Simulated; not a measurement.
# The Ewald energy of titanium carbide from ion spheres and a Madelung sum

The energy breakdown of a plane-wave calculation contains an Ewald term that is often among its largest entries. For TiC in the rock-salt structure it can be estimated by hand, which checks the charges and volume used and shows what pressure the other terms must balance. The first attempt below contains an error, which is found and corrected before the result is compared with the computer's lattice sum.

## Point ions in a uniform background

A plane-wave code drops the G = 0 terms of the ion-ion, ion-electron and electron-electron energies. For the ions alone, this amounts to placing point charges in a uniform background of opposite charge.

Titanium and carbon together occupy a simple cubic array. Their charges can be written as Z̄ + Δ and Z̄ − Δ, which splits the problem into a lattice of equal charges Z̄ with its background, and a rock-salt lattice of charges ±Δ. The first lattice produces the same potential at every site, because the sites of the array are equivalent. Its interactions with +Δ and −Δ therefore cancel, and the two energies simply add.

For the equal charges, the cubic cell around each ion is replaced by a neutral sphere of the same volume. This is the main approximation. Neutral spheres that don't overlap don't interact, so only the energy inside one sphere remains. The ion's attraction to its background and the background's self-energy are

E₁ = −(3/2) Z̄² (e²/4πε₀)/r_s

E₂ = +(3/5) Z̄² (e²/4πε₀)/r_s

Here Z̄ and Δ count elementary charges.

| quantity | symbol | value | unit | origin |
| --- | --- | --- | --- | --- |
| volume an atom | V_a | 9.8924 | Å³ | computed [1] |
| valence charge of the Ti pseudo-ion | Z_1 | 12 | e | property of the data set used in the run |
| valence charge of the C pseudo-ion | Z_2 | 4 | e | property of the data set used in the run |

[1] Computed: unnamed code, plane-wave PAW DFT, PBEsol; relaxation of a reference phase for chemical potentials.

Constants: e^2/4πε_0 = 14.4 eV Å; 160.22 GPa per eV/Å³.

The volume comes from a relaxation with the settings below. Starting structures of one or more of the runs were taken from the Materials Project.

The runs behind the computed values (settings):

| task | program | k mesh | cutoff | occupations | volume an atom (Å³) |
| --- | --- | --- | --- | --- | --- |
| relaxation | unnamed code | 15×15×15 | 420 eV | fermi-dirac 0.05 eV | 9.8920 |

The two printed volumes differ only in the last digit or so, which changes the energy by about 0.01 eV.

## The equal charges

The sphere radius follows from the atomic volume:

r_s = (3V_a/4π)^(1/3) = (3 × 9.8924 Å³/(4π))^(1/3) = 1.3317 Å

The mean charge and half the difference are

Z̄ = (12 + 4)/2 = 8

Δ = (12 − 4)/2 = 4

The two energies in the sphere are then

E₁ = −1.5 × 8² × 14.4 eV Å/1.3317 Å = −1038.1 eV

E₂ = 0.6 × 8² × 14.4 eV Å/1.3317 Å = 415.23 eV

## The alternating charges

Each atom owns a cube whose edge is the nearest-neighbour distance:

r₀ = V_a^(1/3) = (9.8924 Å³)^(1/3) = 2.147 Å

The Madelung constant α_M is found by Evjen's method. The sum runs over a cube of half-edge 2r₀ centred on one ion. Ions on its faces, edges and corners count as one half, one quarter and one eighth, which makes the cube neutral. Opposite charges enter with a plus sign and like charges with a minus sign. Each term is sign × number × weight divided by the distance in units of r₀, with the square roots left unrounded.

Evjen sum over the neutral cube of half-edge 2r₀: ions on faces, edges and corners count ½, ¼, ⅛; term = sign × number × weight/distance (pure mathematics):

| shell | number | weight | sign | distance/r₀ | term |
| --- | --- | --- | --- | --- | --- |
| (1,0,0) | 6 | 1 | 1 | 1.000 | 6.000 |
| (1,1,0) | 12 | 1 | −1 | 1.414 | −8.485 |
| (1,1,1) | 8 | 1 | 1 | 1.732 | 4.619 |
| (2,0,0) | 6 | 0.5000 | −1 | 2.000 | −1.500 |
| (2,1,0) | 24 | 0.5000 | 1 | 2.236 | 5.367 |
| (2,1,1) | 24 | 0.5000 | −1 | 2.449 | −4.899 |
| (2,2,0) | 12 | 0.2500 | −1 | 2.828 | −1.061 |
| (2,2,1) | 24 | 0.2500 | 1 | 3.000 | 2.000 |
| (2,2,2) | 8 | 0.1250 | −1 | 3.464 | −0.2887 |

The last column adds up to α_M = 1.752. The converged lattice sum lies a quarter of a per cent lower.

Multiplying an ion's charge by the potential of all the others gives its Madelung energy:

E₃ = −α_M Δ² (e²/4πε₀)/r₀ = −1.752 × 4² × 14.4 eV Å/2.147 Å = −188.01 eV

The total for an atom becomes

E = −1038.1 eV + 415.23 eV − 188.01 eV ≈ −810 eV

## A check with two ions

The expression for E₃ can be tested on a single pair of charges +Δ and −Δ at distance r₀. Each ion then has one neighbour, so α_M is replaced by 1. The expression assigns −Δ²(e²/4πε₀)/r₀ to each ion, and hence twice that amount to the pair. Coulomb's law gives this amount only once.

The fault lies in the counting. The charge of an ion times the potential of the others contains its full interaction with each partner, and the same interaction appears again when the partner's turn comes. The expression is therefore the energy of a Ti–C pair, and an atom receives half:

E₃ = −½ × 1.752 × 4² × 14.4 eV Å/2.147 Å = −94.006 eV

E₁ needs no such half, since the attraction between an ion and its own background was counted once.

## Corrected energy and pressure

E = −1038.1 eV + 415.23 eV − 94.006 eV = −716.88 eV per atom

Every part varies as an inverse length, so E ∝ V^(−1/3), and

P = −dE/dV = E/(3V_a)

P = −716.88 eV/(3 × 9.8924 Å³) × 160.22 GPa/(eV/Å³) = −3870 GPa

The negative sign means that this term pulls the crystal together. At equilibrium, the remaining electrostatic, kinetic and exchange-correlation terms must together supply the opposite pressure.

| quantity | this estimate | held against | unit | estimate less reference |
| --- | --- | --- | --- | --- |
| electrostatic energy an atom, against the Ewald sum of the run | −716.88 | −702.81 (a) | eV | −14 (−2.0 %) |

(a) Full calculation, as in [1].

## What the difference shows

The reference is the Ewald sum of the run for the same charges and essentially the same volume. The density functional affects it only through that volume, so the comparison tests the treatment of the lattice.

The estimate is 14 eV too low, or 2.0 %. The direction is expected: the ion-sphere energy is a rigorous lower bound for equal point charges in a uniform background, the Lieb–Narnhofer bound. For a simple cubic array it is too low by roughly 2.2 % of its own value. Applied to E₁ + E₂ = −622.87 eV, this gives about 14 eV. The slightly large Evjen constant adds only about 0.2 eV in the same direction. The sphere thus explains essentially the whole miss.

An error of this size is harmless for checking an output file, but useless for comparing crystal structures. Even half a per cent of this term far exceeds the usual energy differences between them, so an exact lattice sum is needed. The simple splitting also assumes a fully occupied array, whereas real titanium carbide often lacks some of its carbon.

Nor is the energy a property of TiC by itself. The charge of 12 on titanium includes the 3s and 3p electrons among the valence electrons. If they were placed in the core, both ions would carry charge 4, the Madelung part would vanish, and the estimate at the same volume would shrink to about −160 eV. Only the sum with the Hartree and ion-electron terms is free of the G = 0 convention.

## A neighbouring quantity

The same law gives the ratio of the Ewald energies of TiC at two different volumes. The sphere's error is the same fraction at both and drops out. Two exact lattice sums would give the same ratio by construction, because every distance in the crystal scales with V^(1/3). Such a comparison would check the arithmetic, but not the sphere model.

Run time: 5.7 s on 1 thread of Arm Neoverse V2, shared host (cell relaxation, PBEsol, TiC, 2 atoms, k-mesh 15×15×15, cutoff 420 eV).
